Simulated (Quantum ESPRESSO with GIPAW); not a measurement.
# Al4C3: reducing one 13C shielding tensor by hand

A GIPAW calculation (PBEsol, plane-wave PAW, Quantum ESPRESSO with GIPAW in a patched development version; no macroscopic shape term) gives this shielding tensor, in ppm and Cartesian axes, for one C site of Al4C3 (atom 5; CAl6; site symmetry -3m):

```
     90.39        0.00        0.00
      0.00       90.39        0.00
      0.00        0.00      126.98
```

The cell is the R-3m form of a database entry, atoms relaxed, static and at 0 K.

Shifts follow from reference lines fitted to measured solids with this functional and these files. 13C: δ = (162.2 − σ), zero at TMS, fitted to 5 measured values, from C, Li2CO3, MgCO3, Na2CO3 and SiC, with a scatter of 0.85 ppm r.m.s., on σ without the shape term. Kinds of site that fitted badly were split off after the misses were seen, so the scatter is that of the points kept.

**Task.** Find the isotropic shielding, the principal values, span and skew, and the reduced anisotropy and asymmetry, and turn them into shifts.

1. The isotropic value is a third of the trace: (90.39 + 90.39 + 126.98) / 3 = 102.6 ppm.

2. Line positions depend to first order on the symmetric part alone, (σ + σᵀ)/2, which here differs from the tensor by rounding at most. Less the isotropic value it is

```
    -12.20        0.00        0.00
      0.00      -12.20        0.00
      0.00        0.00       24.39
```

3. For this traceless matrix D, let p = tr(D²)/6 = 148.8 and q = det(D)/2 = 1814. With φ = arccos(q / p^(3/2)) / 3 = 0.00°, the eigenvalues are 2√p cos(φ + 120°·m): 24.4, -12.2 and -12.2. So σ11 = 90.4, σ22 = 90.4 and σ33 = 127.0 ppm.

4. Span Ω = σ33 − σ11 = 36.6 ppm. Skew κ = 3(σ_iso − σ22)/Ω = 1.00.

5. In the Haeberlen order, zz is the value farthest from σ_iso (127.0), yy the nearest (90.4). The reduced anisotropy is σ_zz − σ_iso = 24.4 ppm and η = (σ_yy − σ_xx)/(σ_zz − σ_iso) = 0.00. η = 0 and κ = ±1 follow from the axis through the site.

6. On the shift scale δ = (162.2 − σ): δ_iso = 59.7 ppm, δ11 = 71.9, δ22 = 71.9, δ33 = 35.3 ppm. From the shielding alone, a static powder pattern of a rigid site has its edges at δ11 and δ33 and its peak at δ22. The line's scatter, 0.85 ppm, is the least error to expect on δ_iso.

Wall times in the study that this comes from, which may hold more runs than are used here (PBEsol, Al4C3, 7 atoms, k-mesh 10×10×10, cutoff 55 Ry), all on 4 MPI ranks of Arm Neoverse V1, shared host:

| program | run | wall time |
| --- | --- | --- |
| Quantum ESPRESSO's pw.x | SCF | 7.8 min |
| Quantum ESPRESSO's gipaw.x | NMR shieldings | 54 min |

Each time is that of one step. Some steps read the files of earlier runs, which need not all be listed here.

[Banner, clock, file and message-heading lines were taken out of the pw.x and gipaw.x logs.]

[Logs are printed without paths, hosts, clocks, repeated set-up lines and the standing remarks that a program may print on its own settings, such as how far it seeks lower states.]

[Hosts, paths, dates, database ids (printed as entryN), source tags and the programs' standing remarks are cut or masked in the printed files.]

[This study's Quantum ESPRESSO runs used a patched development version (8.0dev).]
